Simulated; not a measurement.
**N_O in Al2O3 (R-3c), charge −1**

How does the lattice of Al2O3 (R-3c) respond to N_O at charge −1, and which states lie at the filling edge? The model is a cell of 80 host atoms with 1 O taken out and 1 N put in.

Program: an electronic-structure code. Level of theory: plane-wave PAW DFT, PBEsol; relaxation and single points of a defect supercell at fixed charge in a uniform background. Results are calculated unless marked as measured.

## 1. The starting structure

The cell holds 80 atoms: 32 Al, 47 O and 1 N. Its edges and angles: a = 10.278 Å, b = 10.278 Å, c = 10.278 Å, α = 55.3°, β = 55.3°, γ = 55.3°. It derives from Al2O3 (space group R-3c). Nearest the centre at fractional (0.625, 0.278, 0.472): N49 at 0.00 Å, Al2 at 1.86 Å, Al41 at 1.86 Å, Al53 at 1.97 Å, Al54 at 1.97 Å, O16 at 2.53 Å, O80 at 2.53 Å, O58 at 2.62 Å. The cell carries charge −1.

Screening for the image-charge correction: ε∞ = (3.29, 3.29, 3.26), ε0 = (9.66, 9.66, 11.75), from a response run on this crystal (DFPT, PBEsol) at that run's own cell.

The cell's shortest repeat is 9.5 Å.

## 2. Relaxing the atoms, PBEsol

Each atom starts 0.05 Å or so off its site in a random direction: a symmetric start keeps its symmetry, and would miss off-centre moves and Jahn–Teller distortions. Forces are taken at one point at (¼, ¼, ¼). The cell holds 1 electron more than the neutral one, with a uniform background that keeps it neutral on the whole.

The input, qm1.relax/input.yaml:

```yaml
crystal:
  lattice:
    - [4.77330533, 2.75586912, 8.67524507]
    - [-4.77330533, 2.75586912, 8.67524507]
    - [0.0, -5.51173823, 8.67524507]
  atoms:
    - { symbol: Al, position: [0.3239766, 0.3239766, 0.3239766] }
    - { symbol: Al, position: [0.4260234, 0.4260234, 0.4260234] }
    - { symbol: Al, position: [0.0739766, 0.0739766, 0.0739766] }
    - { symbol: Al, position: [0.1760234, 0.1760234, 0.1760234] }
    - { symbol: O, position: [0.22208415, 0.02791585, 0.375] }
    - { symbol: O, position: [0.47208415, 0.125, 0.27791585] }
    - { symbol: O, position: [0.02791585, 0.375, 0.22208415] }
    - { symbol: O, position: [0.375, 0.22208415, 0.02791585] }
    - { symbol: O, position: [0.125, 0.27791585, 0.47208415] }
    - { symbol: O, position: [0.27791585, 0.47208415, 0.125] }
    - { symbol: Al, position: [0.3239766, 0.3239766, 0.8239766] }
    - { symbol: Al, position: [0.4260234, 0.4260234, 0.9260234] }
    - { symbol: Al, position: [0.0739766, 0.0739766, 0.5739766] }
    - { symbol: Al, position: [0.1760234, 0.1760234, 0.6760234] }
    - { symbol: O, position: [0.22208415, 0.02791585, 0.875] }
    - { symbol: O, position: [0.47208415, 0.125, 0.77791585] }
    - { symbol: O, position: [0.02791585, 0.375, 0.72208415] }
    - { symbol: O, position: [0.375, 0.22208415, 0.52791585] }
    - { symbol: O, position: [0.125, 0.27791585, 0.97208415] }
    - { symbol: O, position: [0.27791585, 0.47208415, 0.625] }
    - { symbol: Al, position: [0.3239766, 0.8239766, 0.3239766] }
    - { symbol: Al, position: [0.4260234, 0.9260234, 0.4260234] }
    - { symbol: Al, position: [0.0739766, 0.5739766, 0.0739766] }
    - { symbol: Al, position: [0.1760234, 0.6760234, 0.1760234] }
    - { symbol: O, position: [0.22208415, 0.52791585, 0.375] }
    - { symbol: O, position: [0.47208415, 0.625, 0.27791585] }
    - { symbol: O, position: [0.02791585, 0.875, 0.22208415] }
    - { symbol: O, position: [0.375, 0.72208415, 0.02791585] }
    - { symbol: O, position: [0.125, 0.77791585, 0.47208415] }
    - { symbol: O, position: [0.27791585, 0.97208415, 0.125] }
    - { symbol: Al, position: [0.3239766, 0.8239766, 0.8239766] }
    - { symbol: Al, position: [0.4260234, 0.9260234, 0.9260234] }
    - { symbol: Al, position: [0.0739766, 0.5739766, 0.5739766] }
    - { symbol: Al, position: [0.1760234, 0.6760234, 0.6760234] }
    - { symbol: O, position: [0.22208415, 0.52791585, 0.875] }
    - { symbol: O, position: [0.47208415, 0.625, 0.77791585] }
    - { symbol: O, position: [0.02791585, 0.875, 0.72208415] }
    - { symbol: O, position: [0.375, 0.72208415, 0.52791585] }
    - { symbol: O, position: [0.125, 0.77791585, 0.97208415] }
    - { symbol: O, position: [0.27791585, 0.97208415, 0.625] }
    - { symbol: Al, position: [0.8239766, 0.3239766, 0.3239766] }
    - { symbol: Al, position: [0.9260234, 0.4260234, 0.4260234] }
    - { symbol: Al, position: [0.5739766, 0.0739766, 0.0739766] }
    - { symbol: Al, position: [0.6760234, 0.1760234, 0.1760234] }
    - { symbol: O, position: [0.72208415, 0.02791585, 0.375] }
    - { symbol: O, position: [0.97208415, 0.125, 0.27791585] }
    - { symbol: O, position: [0.52791585, 0.375, 0.22208415] }
    - { symbol: O, position: [0.875, 0.22208415, 0.02791585] }
    - { symbol: "N", position: [0.625, 0.27791585, 0.47208415] }
    - { symbol: O, position: [0.77791585, 0.47208415, 0.125] }
    - { symbol: Al, position: [0.8239766, 0.3239766, 0.8239766] }
    - { symbol: Al, position: [0.9260234, 0.4260234, 0.9260234] }
    - { symbol: Al, position: [0.5739766, 0.0739766, 0.5739766] }
    - { symbol: Al, position: [0.6760234, 0.1760234, 0.6760234] }
    - { symbol: O, position: [0.72208415, 0.02791585, 0.875] }
    - { symbol: O, position: [0.97208415, 0.125, 0.77791585] }
    - { symbol: O, position: [0.52791585, 0.375, 0.72208415] }
    - { symbol: O, position: [0.875, 0.22208415, 0.52791585] }
    - { symbol: O, position: [0.625, 0.27791585, 0.97208415] }
    - { symbol: O, position: [0.77791585, 0.47208415, 0.625] }
    - { symbol: Al, position: [0.8239766, 0.8239766, 0.3239766] }
    - { symbol: Al, position: [0.9260234, 0.9260234, 0.4260234] }
    - { symbol: Al, position: [0.5739766, 0.5739766, 0.0739766] }
    - { symbol: Al, position: [0.6760234, 0.6760234, 0.1760234] }
    - { symbol: O, position: [0.72208415, 0.52791585, 0.375] }
    - { symbol: O, position: [0.97208415, 0.625, 0.27791585] }
    - { symbol: O, position: [0.52791585, 0.875, 0.22208415] }
    - { symbol: O, position: [0.875, 0.72208415, 0.02791585] }
    - { symbol: O, position: [0.625, 0.77791585, 0.47208415] }
    - { symbol: O, position: [0.77791585, 0.97208415, 0.125] }
    - { symbol: Al, position: [0.8239766, 0.8239766, 0.8239766] }
    - { symbol: Al, position: [0.9260234, 0.9260234, 0.9260234] }
    - { symbol: Al, position: [0.5739766, 0.5739766, 0.5739766] }
    - { symbol: Al, position: [0.6760234, 0.6760234, 0.6760234] }
    - { symbol: O, position: [0.72208415, 0.52791585, 0.875] }
    - { symbol: O, position: [0.97208415, 0.625, 0.77791585] }
    - { symbol: O, position: [0.52791585, 0.875, 0.72208415] }
    - { symbol: O, position: [0.875, 0.72208415, 0.52791585] }
    - { symbol: O, position: [0.625, 0.77791585, 0.97208415] }
    - { symbol: O, position: [0.77791585, 0.97208415, 0.625] }
  host:
    repeats: [2, 2, 2]
    atoms:
      - { symbol: Al, position: [0.6479532, 0.6479532, 0.6479532] }
      - { symbol: Al, position: [0.8520468, 0.8520468, 0.8520468] }
      # ... 8 more atoms of the perfect host
total_charge: -1
basis:
  ecutwfc: 420
  xc_grid: 2
hamiltonian:
  xc: pbesol
  pseudopotentials: { kind: paw, paw: { folder: soft_1 }, xc_functional: pbe }
kpoints:
  mp_grid: { grid: [1, 1, 1], shift: [0.25, 0.25, 0.25] }
scf:
  occupations: { method: fixed }
  max_iter: 100
output:
  forces: true
  charged_corrections:
    epsilon: [3.29, 3.29, 3.26]
    static_epsilon: [9.66, 9.66, 11.75]
    defect_position: [0.625, 0.277916, 0.472084]
relax:
  f_tol: 0.02
  max_steps: 80
  random_displacement: { amplitude: 0.05, seed: 6536 }
checkpoint:
  write: "../qm1.relax.run"
  compress: false
  write_wavefunctions: true
  write_every: 100000
```

Run with:

```bash
$ dft run input.yaml --threads 4 --pin off --max-ram 7536MiB --backend cpu --events-out ev --progress --plain --runs-dir out
```

Numbers of over 12 decimals in the logs are rounded to 6 here.

Log:

```text
[... repeated set-up lines and file paths are left out, and long positions are rounded to six places ...]
Engine: dft, x86_64-unknown-linux-gnu
Pseudopotentials: kind: paw
Pseudopotential: Al, paw, valence charge 3, recommended cutoff 420 eV (normal), soft_1/Al.paw
Pseudopotential: O, paw, valence charge 6, recommended cutoff 420 eV (normal), soft_1/O.paw
Pseudopotential: N, paw, valence charge 5, recommended cutoff 420 eV (normal), soft_1/N.paw
Functional definition: PBEsol
  exchange = pbesol_x
  correlation = pbesol_c
Crystal: 80 atoms, lattice volume = 684.717 Å³
Basis set: ecut = 420 eV, 13355 PW (Γ), exchange–correlation on 144×144×144 points (8 copies of the dense FFT grid, shifted against one another)
Bands: 272, of which v1, the nominal top of the filled ones, is band 192 counted from 1 (191 counted from 0)
Symmetry: 1 space group operations
k-points: 1
Non-local potential: Al, projectors of the file, l = 0: 2, l = 1: 2, l = 2: 1
Non-local potential: O, projectors of the file, l = 0: 2, l = 1: 2, l = 2: 1
Non-local potential: N, projectors of the file, l = 0: 2, l = 1: 2, l = 2: 1
PAW form: soft (Blöchl's): semilocal exchange-correlation on the pseudo side does not see the compensation charge
PAW frozen core: Al, regenerated for the run's functional, and the local potential with it (the file was generated under x = pbe(κ = 0.804, μ = 0.219515), c = pbe(β = 0.066725))
PAW frozen core: O, regenerated for the run's functional, and the local potential with it (the file was generated under x = pbe(κ = 0.804, μ = 0.219515), c = pbe(β = 0.066725))
PAW frozen core: N, regenerated for the run's functional, and the local potential with it (the file was generated under x = pbe(κ = 0.804, μ = 0.219515), c = pbe(β = 0.066725))
PAW one-centre angular grid: Al, 110 points (default); XC on 64 Gauss nodes
PAW one-centre angular grid: O, 110 points (default); XC on 64 Gauss nodes
PAW one-centre angular grid: N, 110 points (default); XC on 64 Gauss nodes
Initial density: superposition of atomic densities (chi_scale 0.1, normalization cell, long waves kept (reshape's long-wave potential 0.15 eV rms))
Initial wavefunctions: pseudopotential atomic-orbital guess
Functional: x = pbesol(κ = 0.804, μ = 0.123457), c = pbesol(β = 0.046)
SCF iter   1: F=—  HF=-43661.236145 eV  |F-HF|=—  |Δ(HF+E_count)|=         —  Δρ=1.15e-1  dr2=9.53e1  ethr=3.10e-3  ⟨swp⟩=5.0  Hψ=818  notcnv=0  defer=78
preconditioner: auto → Resta (q_TF=auto, 2.478 Å⁻¹)  ε∞=3.3  [insulator: Δε(μ)=7.068 eV  Ē_g=18.290 eV  n_scr=174 (ndim 8)  ℏωp=27.8 eV  f_vac=0.000  ε∞_Penn≈3.3]
SCF iter   2: F=—  HF=-43635.684252 eV  |F-HF|=—  |Δ(HF+E_count)|=    2.56e1  Δρ=4.16e-2  dr2=7.37e0  ethr=3.10e-3  ⟨swp⟩=3.0  Hψ=482  notcnv=0  defer=78
SCF iter   3: F=—  HF=-43633.982190 eV  |F-HF|=—  |Δ(HF+E_count)|=    1.70e0  Δρ=2.04e-2  dr2=1.82e0  ethr=1.92e-3  ⟨swp⟩=2.0  Hψ=282  notcnv=0  defer=78
SCF iter   4: F=—  HF=-43633.590109 eV  |F-HF|=—  |Δ(HF+E_count)|=   3.92e-1  Δρ=1.97e-3  dr2=2.02e-2  ethr=4.75e-4  ⟨swp⟩=2.0  Hψ=427  notcnv=0  defer=78
SCF iter   5: F=—  HF=-43633.593399 eV  |F-HF|=—  |Δ(HF+E_count)|=   3.29e-3  Δρ=1.22e-3  dr2=7.15e-3  ethr=5.27e-6  ⟨swp⟩=2.0  Hψ=433  notcnv=0  defer=78
SCF iter   6: F=—  HF=-43633.593021 eV  |F-HF|=—  |Δ(HF+E_count)|=   3.78e-4  Δρ=2.75e-4  dr2=4.71e-4  ethr=1.86e-6  ⟨swp⟩=2.0  Hψ=361  notcnv=0  defer=78
SCF iter   7: F=—  HF=-43633.593057 eV  |F-HF|=—  |Δ(HF+E_count)|=   3.63e-5  Δρ=8.21e-5  dr2=4.90e-5  ethr=1.23e-7  ⟨swp⟩=2.0  Hψ=365  notcnv=0  defer=78
SCF iter   8: F=-43633.593053 eV  HF=-43633.593058 eV  |F-HF|=4.16e-6  |Δ(HF+E_count)|=   5.97e-8  Δρ=3.80e-5  dr2=8.47e-6  ethr=2.60e-9  ⟨swp⟩=5.0  Hψ=806  notcnv=0
SCF 1 converged in 8 iterations: F = -43633.593053 eV  dr2 = 8.47e-6
  greatest PAW one-centre occupation: 0.858 electrons in one spin orbital (limit 2), on the O atom at site 15 (counted from 0), in its partial waves of l = 0
relax step   1: F+E_penalty+E_count = -43633.59305337 eV  Δ(F+E_penalty+E_count) = +0.000e0 eV  max|allowed force component| = 2.778e0 eV/Å  Δτ_max = 0.0000 Å  (8 SCF iters, dr2 threshold 1.00e-5 eV, accepted)
[... the SCF cycles and remarks between the steps are left out from here to the last step ...]
relax step   2: F+E_penalty+E_count = -43635.55335016 eV  Δ(F+E_penalty+E_count) = -1.960e0 eV  max|allowed force component| = 1.428e0 eV/Å  Δτ_max = 0.0587 Å  (6 SCF iters, dr2 threshold 1.00e-4 eV, accepted)
relax step   3: F+E_penalty+E_count = -43636.43092038 eV  Δ(F+E_penalty+E_count) = -8.776e-1 eV  max|allowed force component| = 8.905e-2 eV/Å  Δτ_max = 0.0576 Å  (6 SCF iters, dr2 threshold 1.00e-4 eV, accepted)
relax step   4: F+E_penalty+E_count = -43636.43369021 eV  Δ(F+E_penalty+E_count) = -2.770e-3 eV  max|allowed force component| = 1.494e-2 eV/Å  Δτ_max = 0.0061 Å  (5 SCF iters, dr2 threshold 4.96e-7 eV, accepted)
iter 1 solved again at ethr=2.52e-11 eV; its pass at ethr=3.10e-3 eV (dr2=9.67e-8 eV) is discarded
SCF iter   1: F=—  HF=-43636.433686 eV  |F-HF|=—  |Δ(HF+E_count)|=         —  Δρ=4.34e-6  dr2=9.72e-8  ethr=2.52e-11  ⟨swp⟩=1.0  Hψ=618  notcnv=0  defer=78
SCF iter   2: F=-43636.433690 eV  HF=-43636.433690 eV  |F-HF|=9.82e-10  |Δ(HF+E_count)|=   3.90e-6  Δρ=1.70e-6  dr2=1.75e-8  ethr=2.52e-11  ⟨swp⟩=4.0  Hψ=673  notcnv=0
SCF 5 converged in 2 iterations: F = -43636.433690 eV  dr2 = 1.75e-8
relax step   5: F+E_penalty+E_count = -43636.43369025 eV  Δ(F+E_penalty+E_count) = -3.702e-8 eV  max|allowed force component| = 1.496e-2 eV/Å  Δτ_max = 0.0000 Å  (2 SCF iters, accepted)
NSCF: frozen V_eff on 1 k-points
the band table was solved once a step of the walk had ended and its energy, with any forces and stress, was formed, with the checks that follow a solve (1423 applications of the Hamiltonian). They found nothing against the state; [...]
SCF converged after 2 iterations
Free energy (F): -43636.433690 eV
Harris-Foulkes:  -43636.433690 eV  (|F-HF|=9.82e-10)
Internal energy: -43636.433690 eV  (E = F + TS)
E sigma→0 (E₀):  -43636.433690 eV
Fermi energy:    9.087996 eV
--- Per-component energies (eV) ---
  E_band       = 473.997870
  E_kinetic    = 9071.850962
  E_local      = -15558.498906  (includes V_loc(G=0)·N_el)
  E_nonlocal   = 2813.796016
  E_hartree    = 5882.450896
  E_xc         = -4678.883974
  E_vxc        = -5412.422787  (∫ρ·V_xc dr)
  E_paw        = -22147.870560  (= ΣΔE_a)
  E_vpaw       = -2205.668438  (= ΣTr[D̂ρ^β])
  E_aug_tail   = 0.038207  (compensation charges beyond the density's cutoff)
  E_ewald      = -19021.615412
  E_core_change = 2.299081  (= ΣΔE_core)
  E_smearing   = -0.000000  (= −TS)
  E_closure    = -0.000000  (closes the sum)
  E_deformation_potential = -18.574425  (in the stress; not in F)
  Σ components = -43636.433690   (vs F -43636.433690, Δ=0.00e0)
--- Forces (eV/Å), atoms counted from 1 ---
  atom   1  Al     0.00129005    -0.00063711     0.00170685
  atom   2  Al     0.00308485     0.00459632    -0.00169923
  [... 13 atoms left out ...]
  atom  16  O     -0.00045645    -0.00135238    -0.00008875
  [... 1 atom left out ...]
  atom  18  O      0.00318056    -0.00015017     0.00460298
  [... 22 atoms left out ...]
  atom  41  Al    -0.00457353     0.00211209     0.00374660
  [... 3 atoms left out ...]
  atom  45  O      0.00173223     0.00390055     0.00057131
  [... 3 atoms left out ...]
  atom  49  N      0.00828703    -0.01495597    -0.00046914
  [... 3 atoms left out ...]
  atom  53  Al    -0.00647555     0.00539883     0.00103635
  atom  54  Al    -0.00019279     0.00967552    -0.00179143
  [... 3 atoms left out ...]
  atom  58  O      0.00044514    -0.00429742    -0.00418092
  [... 21 atoms left out ...]
  atom  80  O      0.00127958    -0.00165996     0.00289559
  max |Σ_I F_I| component: 6.03e-6 eV/Å
--- Charged-cell corrections in eV (Makov–Payne, q = -1.000 e, ε = [9.660, 9.660, 11.750]) ---
  F (periodic)     = -43636.433690  (uncorrected; the corrections below are reported, never added to it)
  E_corr1          = +0.228800  (monopole, q²α_M/2ε̄L, of the cell on which ε is isotropic)
  F Makov-Payne    = -43636.204891  (F + E_corr1; no measured alignment; for a localised charge, not one spread in a band: unchecked)
  no potential alignment in this run, which stands beside a crystal: run the host's input off dft write-host-input, and read the two finished runs by dft place-levels (neither reads a slab, a wire or a sheet, whose cell leaves a vacuum)
--- Band table (eV) ---
  k-point 0: bands = ["-11.5663", "-11.0476", "-10.6213", "-10.6070", [... 264 left out ...] "20.5628", "20.6151", "20.6326", "20.6434"]
--- Relaxed structure (5 steps of the walk, 5 accepted, 0 SCFs on fresh bases) ---
  F+E_penalty+E_count = -43636.43369025 eV   max|allowed force component| = 1.496e-2 eV/Å
  atoms:
    - { symbol: Al, position: [0.324151, 0.324011, 0.325727] }
    - { symbol: Al, position: [0.431040, 0.423348, 0.428732] }
    [... 13 atoms left out ...]
    - { symbol: O, position: [0.468131, 0.121874, 0.785700] }
    [... 1 atom left out ...]
    - { symbol: O, position: [0.370563, 0.220704, 0.528939] }
    [... 22 atoms left out ...]
    - { symbol: Al, position: [0.818357, 0.321303, 0.326690] }
    [... 3 atoms left out ...]
    - { symbol: O, position: [0.723457, 0.023239, 0.374330] }
    [... 3 atoms left out ...]
    - { symbol: N, position: [0.624702, 0.274947, 0.475105] }
    [... 3 atoms left out ...]
    - { symbol: Al, position: [0.574058, 0.080746, 0.570706] }
    - { symbol: Al, position: [0.675387, 0.179324, 0.669284] }
    [... 3 atoms left out ...]
    - { symbol: O, position: [0.878882, 0.221109, 0.529290] }
    [... 21 atoms left out ...]
    - { symbol: O, position: [0.781326, 0.964328, 0.628138] }
```

It took 30 s on 4 threads of Intel Xeon Platinum 8223CL at 3.00GHz (Skylake/Cascade Lake), shared host; peak memory 1.4 GiB.

Relaxation path:

| step | energy less that of the first step (eV) | largest force component (eV/Å) |
| --- | --- | --- |
| 1 | 0.0000 | 2.7781 |
| 2 | -1.9603 | 1.4282 |
| 3 | -2.8379 | 0.0891 |
| 4 | -2.8406 | 0.0149 |
| 5 | -2.8406 | 0.0150 |

The atoms that moved most (Å, from the sites as typed, ahead of the random displacement, the mean shift of all atoms taken out):

| atom | dx | dy | dz | length |
| --- | --- | --- | --- | --- |
| Al53 | -0.032 | 0.041 | 0.033 | 0.062 |
| Al54 | -0.019 | 0.048 | -0.033 | 0.062 |
| O16 | -0.004 | -0.059 | 0.008 | 0.059 |
| O80 | 0.053 | -0.025 | -0.008 | 0.059 |
| Al41 | -0.014 | -0.034 | -0.046 | 0.059 |
| Al2 | 0.036 | -0.005 | 0.046 | 0.059 |
| O18 | -0.015 | -0.018 | -0.039 | 0.046 |
| O58 | 0.023 | 0.004 | 0.039 | 0.046 |

The largest force component ends at 0.0150 eV/Å, within the tolerance of 0.02 eV/Å. The energy fell by 2.84 eV, counted from the randomly displaced start.

Neighbours of N49 at the end:

| atom | distance (Å) |
| --- | --- |
| Al41 | 1.821 |
| Al2 | 1.821 |
| Al54 | 1.895 |
| Al53 | 1.895 |
| O16 | 2.565 |
| O80 | 2.566 |
| O18 | 2.665 |
| O58 | 2.665 |

(Part 1 of 2 ends here.)

[Logs are printed without paths, hosts, clocks, repeated set-up lines and the standing remarks that a program may print on its own settings, such as how far it seeks lower states.]

[Hosts, paths, dates, database ids (printed as entryN), source tags and the programs' standing remarks are cut or masked in the printed files.]

[A defect's name tells the site on which it was built; relaxed atoms can leave that site.]

[For some hosts the program warned that the k-mesh of the response run may be too coarse for force constants and the static dielectric constant; such warnings are not shown here.]
